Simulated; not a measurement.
# Ag_Si (0) in a 72-atom cell of SiO2 (P3_121)

One charge state (0) of a substitutional impurity in SiO2 (P3_121), run in a cell of 72 host atoms with 1 Si taken out and 1 Ag put in.

Method: plane-wave PAW DFT, r2SCAN; relaxation and single points of a defect supercell.

**1. Set-up**

The cell holds 72 atoms: 23 Si, 48 O and 1 Ag. Cell: a = 9.842 Å, b = 9.842 Å, c = 10.833 Å, α = 90.0°, β = 90.0°, γ = 120.0°. It derives from SiO2 (space group P3_121). Nearest the centre at fractional (0.266, 0.266, 0.500): Ag10 at 0.00 Å, O9 at 1.61 Å, O14 at 1.61 Å, O16 at 1.62 Å, O4 at 1.62 Å, Si30 at 3.06 Å, Si38 at 3.06 Å, Si12 at 3.06 Å.

Coordinates:

```xyz
72
Lattice="9.8422 0.0000 0.0000 -4.9211 8.5236 0.0000 0.0000 0.0000 10.8331" Properties=species:S:1:pos:R:3 pbc="T T T"
Si    1.3066    2.2631    0.0000
Si   -1.1539    1.9987    3.6110
Si    2.3079    0.0000    1.8055
O     0.3072    1.7610    4.2497
O     0.7818    3.6474    0.6387
O    -1.0891    3.1152    2.4442
O     1.3715    1.1466    1.1668
O     3.2424    0.6144    2.9723
O     2.7678    2.5008    4.7778
Ag    1.3066    2.2631    5.4165
Si   -1.1539    1.9987    9.0276
Si    2.3079    0.0000    7.2220
O     0.3072    1.7610    9.6663
O     0.7818    3.6474    6.0552
O    -1.0891    3.1152    7.8608
O     1.3715    1.1466    6.5833
O     3.2424    0.6144    8.3889
O     2.7678    2.5008   10.1944
Si   -1.1539    6.5249    0.0000
Si   -3.6145    6.2605    3.6110
Si   -0.1527    4.2618    1.8055
O    -2.1533    6.0228    4.2497
O    -1.6787    7.9092    0.6387
O    -3.5496    7.3770    2.4442
O    -1.0891    5.4084    1.1668
O     0.7818    4.8762    2.9723
O     0.3072    6.7626    4.7778
Si   -1.1539    6.5249    5.4165
Si   -3.6145    6.2605    9.0276
Si   -0.1527    4.2618    7.2220
O    -2.1533    6.0228    9.6663
O    -1.6787    7.9092    6.0552
O    -3.5496    7.3770    7.8608
O    -1.0891    5.4084    6.5833
O     0.7818    4.8762    8.3889
O     0.3072    6.7626   10.1944
Si    6.2277    2.2631    0.0000
Si    3.7672    1.9987    3.6110
Si    7.2290    0.0000    1.8055
O     5.2283    1.7610    4.2497
O     5.7029    3.6474    0.6387
O     3.8320    3.1152    2.4442
O     6.2926    1.1466    1.1668
O     8.1635    0.6144    2.9723
O     7.6889    2.5008    4.7778
Si    6.2277    2.2631    5.4165
Si    3.7672    1.9987    9.0276
Si    7.2290    0.0000    7.2220
O     5.2283    1.7610    9.6663
O     5.7029    3.6474    6.0552
O     3.8320    3.1152    7.8608
O     6.2926    1.1466    6.5833
O     8.1635    0.6144    8.3889
O     7.6889    2.5008   10.1944
Si    3.7672    6.5249    0.0000
Si    1.3066    6.2605    3.6110
Si    4.7684    4.2618    1.8055
O     2.7678    6.0228    4.2497
O     3.2424    7.9092    0.6387
O     1.3715    7.3770    2.4442
O     3.8320    5.4084    1.1668
O     5.7029    4.8762    2.9723
O     5.2283    6.7626    4.7778
Si    3.7672    6.5249    5.4165
Si    1.3066    6.2605    9.0276
Si    4.7684    4.2618    7.2220
O     2.7678    6.0228    9.6663
O     3.2424    7.9092    6.0552
O     1.3715    7.3770    7.8608
O     3.8320    5.4084    6.5833
O     5.7029    4.8762    8.3889
O     5.2283    6.7626   10.1944
```

The host's dielectric constants go in as inputs: (2.49, 2.49, 2.52) for the electrons alone, (4.64, 4.64, 4.86) with the ions, computed on the host (DFPT, PBEsol, on the r2SCAN cell), and a cell off the functional's own equilibrium shifts the ionic part.

The cell's shortest repeat is 9.8 Å.

The run is spin-polarised, with the moment locked to 3 μB.

**2. Geometry, r2SCAN**

Random displacements of about 0.05 Å break the site symmetry at the start, so that the relaxation can reach a distorted minimum if there is one. Forces are taken at one point at (¼, ¼, ¼). The moment is locked at 3 μB to get this spin state; other moments, where tried, are runs of their own.

File q0_M3.relax/input.yaml:

```yaml
crystal:
  lattice:
    - [4.92110207, 0.0, 0.0]
    - [-2.46055103, 4.2617994, 0.0]
    - [0.0, 0.0, 5.41653476]
  atoms:
    - { symbol: Si, position: [0.53102872, 0.53102872, 0.0] }
    - { symbol: Si, position: [0.0, 0.46897128, 0.66666667] }
    - { symbol: Si, position: [0.46897128, 0.0, 0.33333333] }
    - { symbol: O, position: [0.26903805, 0.413213, 0.78458424] }
    - { symbol: O, position: [0.586787, 0.85582505, 0.11791757] }
    - { symbol: O, position: [0.14417495, 0.73096195, 0.4512509] }
    - { symbol: O, position: [0.413213, 0.26903805, 0.21541576] }
    - { symbol: O, position: [0.73096195, 0.14417495, 0.5487491] }
    - { symbol: O, position: [0.85582505, 0.586787, 0.88208243] }
  supercell: [2, 2, 2]
  defects: [{ substitution: { at: 9, symbol: Ag } }]
basis:
  ecutwfc: 500
  xc_grid: 2
hamiltonian:
  xc: r2scan
  pseudopotentials: { kind: paw, paw: { folder: soft_1 } }
kpoints:
  mp_grid: { grid: [1, 1, 1], shift: [0.25, 0.25, 0.25] }
magnetization:
  spin_polarized: true
  initial_magnetization: 3
  spin_locking: { lock_magnetization: hard }
scf:
  occupations: { method: fixed }
  max_iter: 100
output:
  forces: true
  charged_corrections: { epsilon: [2.49, 2.49, 2.52], static_epsilon: [4.64, 4.64, 4.86] }
relax:
  f_tol: 0.02
  max_steps: 80
  random_displacement: { amplitude: 0.05, seed: 4181 }
checkpoint:
  write: "../q0_M3.relax.run"
  compress: false
  write_wavefunctions: true
  write_every: 100000
```

On the command line:

```
$ dft run input.yaml --threads 4 --pin off --max-ram 15073MiB --backend cpu --events-out ev --progress --plain --runs-dir out
```

Numbers of over 12 decimals in the logs are rounded to 6 here.

The program printed:

```text
[... repeated set-up lines and file paths are left out, and long positions are rounded to six places ...]
Warning: This run holds its total moment fixed (magnetization.spin_locking.lock_magnetization: hard) and mixes its density by anderson or broyden (scf.mixing.algorithm, typed or taken by auto). [...]
Engine: dft, x86_64-unknown-linux-gnu
Pseudopotentials: kind: paw
Pseudopotential: Si, paw, valence charge 4, recommended cutoff 500 eV (meta_gga), soft_1/Si.paw
Pseudopotential: O, paw, valence charge 6, recommended cutoff 500 eV (meta_gga), soft_1/O.paw
Pseudopotential: Ag, paw, valence charge 19, recommended cutoff 500 eV (meta_gga), soft_1/Ag.paw
Functional definition: r2SCAN
  parameter k0 = 0.174
  parameter k1 = 0.065
  parameter a1 = 4.9479
  exchange = r2scan_x(k0 = k0, k1 = k1, a1 = a1)
  correlation = r2scan_c
Crystal: 72 atoms, lattice volume = 908.797 Å³
Basis set: ecut = 500 eV, 23025 PW (Γ), exchange–correlation on 144×144×160 points (8 copies of the dense FFT grid, shifted against one another)
Bands: 273, of which v1, the nominal top of the filled ones, is band 200 counted from 1 (199 counted from 0)
Symmetry: 1 space group operations
k-points: 1
Non-local potential: Si, projectors of the file, l = 0: 2, l = 1: 2, l = 2: 1
Non-local potential: O, projectors of the file, l = 0: 2, l = 1: 2, l = 2: 1
Non-local potential: Ag, projectors of the file, l = 0: 3, l = 1: 2, l = 2: 2, l = 3: 1
PAW form: soft (Blöchl's): semilocal exchange-correlation on the pseudo side does not see the compensation charge
PAW frozen core: Si, regenerated for the run's functional (the file was generated under x = pbe(κ = 0.804, μ = 0.219515), c = pbe(β = 0.066725))
PAW frozen core: O, regenerated for the run's functional (the file was generated under x = pbe(κ = 0.804, μ = 0.219515), c = pbe(β = 0.066725))
PAW frozen core: Ag, regenerated for the run's functional (the file was generated under x = pbe(κ = 0.804, μ = 0.219515), c = pbe(β = 0.066725))
PAW one-centre angular grid: Si, 302 points (default); XC on 160 Gauss nodes
PAW one-centre angular grid: O, 302 points (default); XC on 160 Gauss nodes
PAW one-centre angular grid: Ag, 590 points (default); XC on 160 Gauss nodes
Initial density: superposition of atomic densities (chi_scale 0.1, normalization cell, long waves kept (reshape's long-wave potential 0.52 eV rms))
Starting moments: Σ|m| = 3 μB on 72 of 72 sites
Initial wavefunctions: pseudopotential atomic-orbital guess
Functional: x = r2scan, c = r2scan; τ floored in thin density (d = 2e-4 eV/Å³)
SCF iter   1: F=—  HF=-49689.820417 eV  |F-HF|=—  |Δ(HF+E_count)|=         —  Δρ=6.77e-2 (↑6.77e-2 ↓6.43e-2)  dr2=1.40e2  dr2_τ=4.16e0  dr2_m=1.85e0  M=3.000 μB ∫|m|=3.120 μB  β_m=1.20  ethr=3.10e-3  ⟨swp⟩=5.0  Hψ=1782  notcnv=0  defer=140
preconditioner: auto → Resta (q_TF=auto, 2.379 Å⁻¹)  ε∞=2.7  [insulator: Δε(μ)=0.219 eV  Ē_g=18.938 eV  n_scr=212 (ndim 8)  ℏωp=24.4 eV  f_vac=0.007  ε∞_Penn≈2.7]
spin=Collinear: Resta preconditioning applied to the charge; magnetization (m = ρ↑ − ρ↓) channel mixes plain (no charge-response kernel on spin).
SCF iter   2: F=—  HF=-49662.642880 eV  |F-HF|=—  |Δ(HF+E_count)|=    2.72e1  Δρ=3.21e-2 (↑3.17e-2 ↓3.21e-2)  dr2=3.57e1  dr2_τ=4.06e-1  dr2_m=2.15e-2  M=3.000 μB ∫|m|=3.193 μB  β_m=1.20  ethr=3.10e-3  ⟨swp⟩=3.0  Hψ=972  notcnv=0  defer=142  κ⁻¹=1.0e0(r=1)
SCF iter   3: F=—  HF=-49660.865562 eV  |F-HF|=—  |Δ(HF+E_count)|=    1.78e0  Δρ=1.62e-2 (↑1.62e-2 ↓1.61e-2)  dr2=4.99e0  dr2_τ=8.70e-2  dr2_m=1.91e-2  M=3.000 μB ∫|m|=3.125 μB  β_m=1.20  ethr=3.10e-3  ⟨swp⟩=3.0  Hψ=873  notcnv=0  defer=141  κ⁻¹=6.2e-2(r=2)
SCF iter   4: F=—  HF=-49661.585569 eV  |F-HF|=—  |Δ(HF+E_count)|=   7.20e-1  Δρ=1.04e-2 (↑1.03e-2 ↓1.04e-2)  dr2=1.67e0  dr2_τ=3.93e-2  dr2_m=4.24e-3  M=3.000 μB ∫|m|=3.102 μB  β_m=1.20  ethr=1.25e-3  ⟨swp⟩=2.0  Hψ=566  notcnv=0  defer=143  κ⁻¹=7.8e-3(r=3)
SCF iter   5: F=—  HF=-49661.978902 eV  |F-HF|=—  |Δ(HF+E_count)|=   3.93e-1  Δρ=1.81e-3 (↑1.50e-3 ↓1.81e-3)  dr2=5.40e-2  dr2_τ=1.33e-3  dr2_m=6.56e-3  M=3.000 μB ∫|m|=3.076 μB  β_m=1.20  ethr=4.19e-4  ⟨swp⟩=3.0  Hψ=813  notcnv=0  defer=143  κ⁻¹=9.7e-4(r=4)
SCF iter   6: F=—  HF=-49662.005114 eV  |F-HF|=—  |Δ(HF+E_count)|=   2.62e-2  Δρ=9.41e-4 (↑9.41e-4 ↓9.28e-4)  dr2=1.99e-2  dr2_τ=5.29e-4  dr2_m=4.58e-5  M=3.000 μB ∫|m|=3.072 μB  β_m=1.20  ethr=1.35e-5  ⟨swp⟩=2.0  Hψ=569  notcnv=0  defer=143  κ⁻¹=9.2e-5(r=5)
SCF iter   7: F=—  HF=-49662.016564 eV  |F-HF|=—  |Δ(HF+E_count)|=   1.15e-2  Δρ=4.08e-4 (↑3.98e-4 ↓4.08e-4)  dr2=3.30e-3  dr2_τ=9.25e-5  dr2_m=3.32e-5  M=3.000 μB ∫|m|=3.072 μB  β_m=1.20  ethr=4.98e-6  ⟨swp⟩=2.5  Hψ=741  notcnv=0  defer=143  κ⁻¹=1.9e-5(r=6)
SCF iter   8: F=—  HF=-49662.019827 eV  |F-HF|=—  |Δ(HF+E_count)|=   3.26e-3  Δρ=1.77e-4 (↑1.64e-4 ↓1.77e-4)  dr2=7.27e-4  dr2_τ=1.56e-5  dr2_m=3.10e-6  M=3.000 μB ∫|m|=3.071 μB  β_m=1.20  ethr=8.27e-7  ⟨swp⟩=3.0  Hψ=808  notcnv=0  defer=143  κ⁻¹=7.4e-6(r=7)
SCF iter   9: F=—  HF=-49662.020463 eV  |F-HF|=—  |Δ(HF+E_count)|=   6.37e-4  Δρ=6.41e-5 (↑6.41e-5 ↓6.20e-5)  dr2=9.44e-5  dr2_τ=1.96e-6  dr2_m=5.28e-7  M=3.000 μB ∫|m|=3.070 μB  β_m=1.20  ethr=1.82e-7  ⟨swp⟩=2.0  Hψ=805  notcnv=0  defer=143  κ⁻¹=6.4e-7(r=8)
SCF iter  10: F=—  HF=-49662.020521 eV  |F-HF|=—  |Δ(HF+E_count)|=   5.74e-5  Δρ=3.50e-5 (↑3.29e-5 ↓3.50e-5)  dr2=2.52e-5  dr2_τ=6.40e-7  dr2_m=3.95e-7  M=3.000 μB ∫|m|=3.070 μB  β_m=1.20  ethr=2.36e-8  ⟨swp⟩=3.0  Hψ=748  notcnv=0  defer=143  κ⁻¹=8.1e-7(r=8)
SCF iter  11: F=-49662.020545 eV  HF=-49662.020541 eV  |F-HF|=3.89e-6  |Δ(HF+E_count)|=   2.04e-5  Δρ=1.33e-5 (↑1.33e-5 ↓1.26e-5)  dr2=3.43e-6  dr2_τ=1.11e-7  dr2_m=3.16e-8  M=3.000 μB ∫|m|=3.070 μB  ethr=2.51e-9  ⟨swp⟩=4.0  Hψ=1647  notcnv=0
SCF 1 converged in 11 iterations: F = -49662.020545 eV  dr2 = 3.43e-6
  greatest PAW one-centre occupation: 1.006 electrons in one spin orbital (limit 2), on the Ag atom at site 9 (counted from 0), in its partial waves of l = 0
relax step   1: F+E_penalty+E_count = -49662.02054504 eV  Δ(F+E_penalty+E_count) = +0.000e0 eV  max|allowed force component| = 1.902e1 eV/Å  Δτ_max = 0.0000 Å  (11 SCF iters, dr2 threshold 1.00e-5 eV, accepted)
[... the SCF cycles and remarks between the steps are left out from here to the last step ...]
relax step   2: F+E_penalty+E_count = -49670.62330596 eV  Δ(F+E_penalty+E_count) = -8.603e0 eV  max|allowed force component| = 5.411e0 eV/Å  Δτ_max = 0.1983 Å  (9 SCF iters, dr2 threshold 1.00e-4 eV, accepted)
[...]
relax step   8: F+E_penalty+E_count = -49673.97327757 eV  Δ(F+E_penalty+E_count) = -2.422e-4 eV  max|allowed force component| = 2.044e-2 eV/Å  Δτ_max = 0.0044 Å  (8 SCF iters, accepted)
SCF iter   1: F=—  HF=-49673.962292 eV  |F-HF|=—  |Δ(HF+E_count)|=         —  Δρ=6.04e-4 (↑5.00e-4 ↓6.04e-4)  dr2=2.84e-3  dr2_τ=9.49e-3  dr2_m=1.20e-3  M=3.000 μB ∫|m|=3.174 μB  β_m=1.20  ethr=7.34e-6  ⟨swp⟩=6.0  Hψ=1094  notcnv=0  defer=143
SCF iter   2: F=—  HF=-49673.972802 eV  |F-HF|=—  |Δ(HF+E_count)|=   1.05e-2  Δρ=3.11e-4 (↑2.89e-4 ↓3.11e-4)  dr2=1.40e-3  dr2_τ=2.18e-5  dr2_m=1.93e-5  M=3.000 μB ∫|m|=3.173 μB  β_m=1.20  ethr=7.13e-7  ⟨swp⟩=2.5  Hψ=1067  notcnv=0  defer=143  κ⁻¹=1.0e0(r=1)
SCF iter   3: F=—  HF=-49673.972766 eV  |F-HF|=—  |Δ(HF+E_count)|=   3.62e-5  Δρ=2.00e-4 (↑2.00e-4 ↓2.00e-4)  dr2=6.13e-4  dr2_τ=1.21e-5  dr2_m=1.44e-6  M=3.000 μB ∫|m|=3.173 μB  β_m=1.20  ethr=3.50e-7  ⟨swp⟩=2.0  Hψ=709  notcnv=0  defer=140  κ⁻¹=1.9e-2(r=2)
SCF iter   4: F=—  HF=-49673.972808 eV  |F-HF|=—  |Δ(HF+E_count)|=   4.21e-5  Δρ=6.55e-5 (↑6.55e-5 ↓5.79e-5)  dr2=5.95e-5  dr2_τ=1.35e-6  dr2_m=1.93e-6  M=3.000 μB ∫|m|=3.173 μB  β_m=1.20  ethr=1.54e-7  ⟨swp⟩=2.0  Hψ=810  notcnv=0  defer=138  κ⁻¹=3.9e-3(r=3)
SCF iter   5: F=—  HF=-49673.973605 eV  |F-HF|=—  |Δ(HF+E_count)|=   7.97e-4  Δρ=3.42e-5 (↑3.06e-5 ↓3.42e-5)  dr2=2.01e-5  dr2_τ=3.33e-7  dr2_m=1.65e-7  M=3.000 μB ∫|m|=3.173 μB  β_m=1.20  ethr=1.49e-8  ⟨swp⟩=2.0  Hψ=808  notcnv=0  defer=137  κ⁻¹=7.4e-4(r=4)
SCF iter   6: F=—  HF=-49673.973609 eV  |F-HF|=—  |Δ(HF+E_count)|=   4.32e-6  Δρ=1.39e-5 (↑1.39e-5 ↓1.33e-5)  dr2=3.82e-6  dr2_τ=9.37e-8  dr2_m=1.19e-7  M=3.000 μB ∫|m|=3.173 μB  β_m=1.20  ethr=5.04e-9  ⟨swp⟩=2.0  Hψ=807  notcnv=0  defer=137  κ⁻¹=3.6e-4(r=5)
SCF iter   7: F=—  HF=-49673.973611 eV  |F-HF|=—  |Δ(HF+E_count)|=   1.31e-6  Δρ=5.79e-6 (↑5.29e-6 ↓5.79e-6)  dr2=6.89e-7  dr2_τ=1.44e-8  dr2_m=1.75e-8  M=3.000 μB ∫|m|=3.173 μB  β_m=1.20  ethr=9.58e-10  ⟨swp⟩=2.0  Hψ=807  notcnv=0  defer=137  κ⁻¹=5.0e-5(r=6)
SCF iter   8: F=—  HF=-49673.973611 eV  |F-HF|=—  |Δ(HF+E_count)|=   3.01e-7  Δρ=3.29e-6 (↑3.07e-6 ↓3.29e-6)  dr2=2.18e-7  dr2_τ=4.23e-9  dr2_m=2.84e-9  M=3.000 μB ∫|m|=3.173 μB  β_m=1.20  ethr=1.73e-10  ⟨swp⟩=2.0  Hψ=712  notcnv=0  defer=137  κ⁻¹=8.0e-6(r=7)
SCF iter   9: F=-49673.973611 eV  HF=-49673.973611 eV  |F-HF|=6.83e-8  |Δ(HF+E_count)|=   1.28e-7  Δρ=1.85e-6 (↑1.85e-6 ↓1.81e-6)  dr2=7.04e-8  dr2_τ=1.45e-9  dr2_m=8.58e-10  M=3.000 μB ∫|m|=3.173 μB  ethr=2.51e-11  ⟨swp⟩=4.0  Hψ=1483  notcnv=0
SCF 9 converged in 9 iterations: F = -49673.973611 eV  dr2 = 7.04e-8
relax step   9: F+E_penalty+E_count = -49673.97361117 eV  Δ(F+E_penalty+E_count) = -3.336e-4 eV  max|allowed force component| = 1.026e-2 eV/Å  Δτ_max = 0.0122 Å  (9 SCF iters, accepted)
NSCF: frozen V_eff on 1 k-points
the band table was solved once a step of the walk had ended and its energy, with any forces and stress, was formed, with the checks that follow a solve (2978 applications of the Hamiltonian). They found nothing against the state; [...]
iter 1 solved again at ethr=1.76e-11 eV; its pass at ethr=3.10e-3 eV (dr2=7.04e-8 eV) is discarded
SCF iter   1: F=—  HF=-49673.973611 eV  |F-HF|=—  |Δ(HF+E_count)|=         —  Δρ=1.85e-6 (↑1.85e-6 ↓1.81e-6)  dr2=7.03e-8  dr2_τ=1.45e-9  dr2_m=8.57e-10  M=3.000 μB ∫|m|=3.173 μB  β_m=1.20  ethr=1.76e-11  ⟨swp⟩=1.0  Hψ=1516  notcnv=0
SCF iter   2: F=-49673.973611 eV  HF=-49673.973611 eV  |F-HF|=4.22e-8  |Δ(HF+E_count)|=   3.16e-8  Δρ=1.34e-6 (↑1.33e-6 ↓1.34e-6)  dr2=4.20e-8  dr2_τ=7.11e-10  dr2_m=4.24e-11  M=3.000 μB ∫|m|=3.173 μB  ethr=1.76e-11  ⟨swp⟩=3.0  Hψ=1178  notcnv=0
SCF 10 converged in 2 iterations: F = -49673.973611 eV  dr2 = 4.20e-8
NSCF: frozen V_eff on 1 k-points
the band table was solved once a step of the walk had ended and its energy, with any forces and stress, was formed, with the checks that follow a solve (1896 applications of the Hamiltonian). They found nothing against the state; [...]
SCF converged after 2 iterations
Stability not checked: this state was not tested for a lower state beside it, because the mixer in use, unlike msr1, does not test its closes by its own steps (another_mixer; see scf.mixing.algorithm and scf.lower_state_search)
Magnetization: 3.0000 μB (201.0000 up, 198.0000 down)
Absolute magnetization: 3.1735 μB (∫|ρ↑−ρ↓|, with the PAW one-centre terms)
Spin contamination: 0.0141 ħ² per cell (⟨S²⟩ above its minimum at these occupations)
Per-site moments (μB) at R_I (Å): [(-3.959254685221042e-6, 0.666545), (0.000440036, 0.662646), (-7.920264627288337e-5, 0.664117), [... 69 left out ...]
Free energy (F): -49673.973611 eV
Harris-Foulkes:  -49673.973611 eV  (|F-HF|=4.22e-8)
Internal energy: -49673.973611 eV  (E = F + TS)
E sigma→0 (E₀):  -49673.973611 eV
Fermi energy:    2.742183 (↑ 2.547343, ↓ 2.742183) eV
--- Per-component energies (eV) ---
  E_band       = -2356.094730
  E_kinetic    = 9805.251544
  E_local      = -27134.090794  (includes V_loc(G=0)·N_el)
  E_nonlocal   = 3003.748423
  E_hartree    = 10363.294866
  E_xc         = -4814.941128
  E_vxc        = -6386.612967  (∫ρ·V_xc dr)
  E_paw        = -23853.797164  (= ΣΔE_a)
  E_vpaw       = -2773.309922  (= ΣTr[D̂ρ^β])
  E_aug_tail   = 0.013694  (compensation charges beyond the density's cutoff)
  E_vtau       = 402.315840  (kinetic-family band-sum trace: ∫τ·v_τ [+ j·A + Jᵃ·Aᵃ] dr)
  E_ewald      = -17039.652610
  E_core_change = -3.800441  (= ΣΔE_core)
  E_smearing   = -0.000000  (= −TS)
  E_closure    = -0.000000  (closes the sum)
  Σ components = -49673.973611   (vs F -49673.973611, Δ=0.00e0)
--- Forces (eV/Å), atoms counted from 1 ---
  atom   1  Si     0.00370658     0.00116120     0.00524740
  atom   2  Si     0.01029125    -0.00662352    -0.00396789
  [... 1 atom left out ...]
  atom   4  O      0.00016196     0.00197018     0.00012760
  [... 4 atoms left out ...]
  atom   9  O     -0.00508477     0.00285252    -0.00350951
  atom  10  Ag     0.00217799    -0.00081176    -0.00595455
  [... 1 atom left out ...]
  atom  12  Si    -0.00733543     0.00759175     0.00281930
  [... 1 atom left out ...]
  atom  14  O      0.00472852    -0.00224517     0.00550754
  [... 1 atom left out ...]
  atom  16  O     -0.00093980     0.00075880     0.00565381
  [... 13 atoms left out ...]
  atom  30  Si    -0.00468889    -0.00076686    -0.00890513
  [... 1 atom left out ...]
  atom  32  O      0.00166924    -0.00137772     0.00015922
  [... 5 atoms left out ...]
  atom  38  Si    -0.00239339    -0.00170962     0.00903576
  [... 34 atoms left out ...]
  max |Σ_I F_I| component: 3.55e-3 eV/Å
--- Band table (eV) ---
  k-point 0 ↑: bands = ["-92.0005", "-54.5811", "-54.5403", "-54.5284", [... 265 left out ...] "15.0956", "15.1255", "15.1849", "15.2331"]
  k-point 0 ↓: bands = ["-90.9399", "-53.4879", "-53.4842", "-53.4571", [... 265 left out ...] "15.1327", "15.1607", "15.2164", "15.2599"]
--- Relaxed structure (9 steps of the walk, 9 accepted, 0 SCFs on fresh bases) ---
  F+E_penalty+E_count = -49673.97361117 eV   max|allowed force component| = 1.026e-2 eV/Å
  atoms:
    - { symbol: Si, position: [0.270378, 0.270544, -0.000138] }
    - { symbol: Si, position: [-0.003552, 0.227439, 0.323415] }
    [... 1 atom left out ...]
    - { symbol: O, position: [0.131057, 0.183424, 0.356061] }
    [... 4 atoms left out ...]
    - { symbol: O, position: [0.484507, 0.305081, 0.453304] }
    - { symbol: Ag, position: [0.273878, 0.273572, 0.499898] }
    [... 1 atom left out ...]
    - { symbol: Si, position: [0.227217, -0.003373, 0.676512] }
    [... 1 atom left out ...]
    - { symbol: O, position: [0.303210, 0.483957, 0.545510] }
    [... 1 atom left out ...]
    - { symbol: O, position: [0.183774, 0.131715, 0.644142] }
    [... 13 atoms left out ...]
    - { symbol: Si, position: [0.232115, 0.518354, 0.669590] }
    [... 1 atom left out ...]
    - { symbol: O, position: [0.285745, 0.942874, 0.555455] }
    [... 5 atoms left out ...]
    - { symbol: Si, position: [0.518369, 0.232439, 0.329864] }
    [... 34 atoms left out ...]
```

Wall time 8.5 min (4 threads of Intel Xeon Platinum 8259CL at 2.50GHz (Skylake/Cascade Lake), shared host); peak memory 3.8 GiB.

The steps of the relaxation:

```csv
step,energy less that of the first step (eV),largest force component (eV/Å)
1,0.0000,19.0156
2,-8.6028,5.4113
3,-11.0204,2.9912
4,-11.8844,0.6361
5,-11.9461,0.1213
6,-11.9515,0.0551
7,-11.9525,0.0338
8,-11.9527,0.0204
9,-11.9531,0.0103
```

The atoms that moved most (Å, from the sites as typed, ahead of the random displacement, the mean shift of all atoms taken out):

```csv
atom,dx,dy,dz,length
O14,-0.177,0.478,-0.144,0.529
O9,0.501,0.099,0.134,0.529
O16,-0.209,-0.024,0.396,0.449
O4,0.082,-0.198,-0.391,0.446
O34,-0.135,0.209,0.148,0.289
O40,0.248,-0.013,-0.147,0.288
O32,-0.147,0.127,-0.036,0.198
Si38,0.193,-0.018,-0.036,0.197
```

The largest force component ends at 0.0103 eV/Å, within the tolerance of 0.02 eV/Å. The energy fell by 11.95 eV, counted from the randomly displaced start.

Neighbours of Ag10 at the end:

```csv
atom,distance (Å)
O16,1.985
O4,1.986
O9,2.001
O14,2.004
Si12,3.170
Si2,3.174
Si38,3.213
Si30,3.216
```

(Continued in part 2 of 2.)

[Logs are printed without paths, hosts, clocks, repeated set-up lines and the standing remarks that a program may print on its own settings, such as how far it seeks lower states.]

[Hosts, paths, dates, database ids (printed as entryN), source tags and the programs' standing remarks are cut or masked in the printed files.]

[A defect's name tells the site on which it was built; relaxed atoms can leave that site.]

[For some hosts the program warned that the k-mesh of the response run may be too coarse for force constants and the static dielectric constant; such warnings are not shown here.]
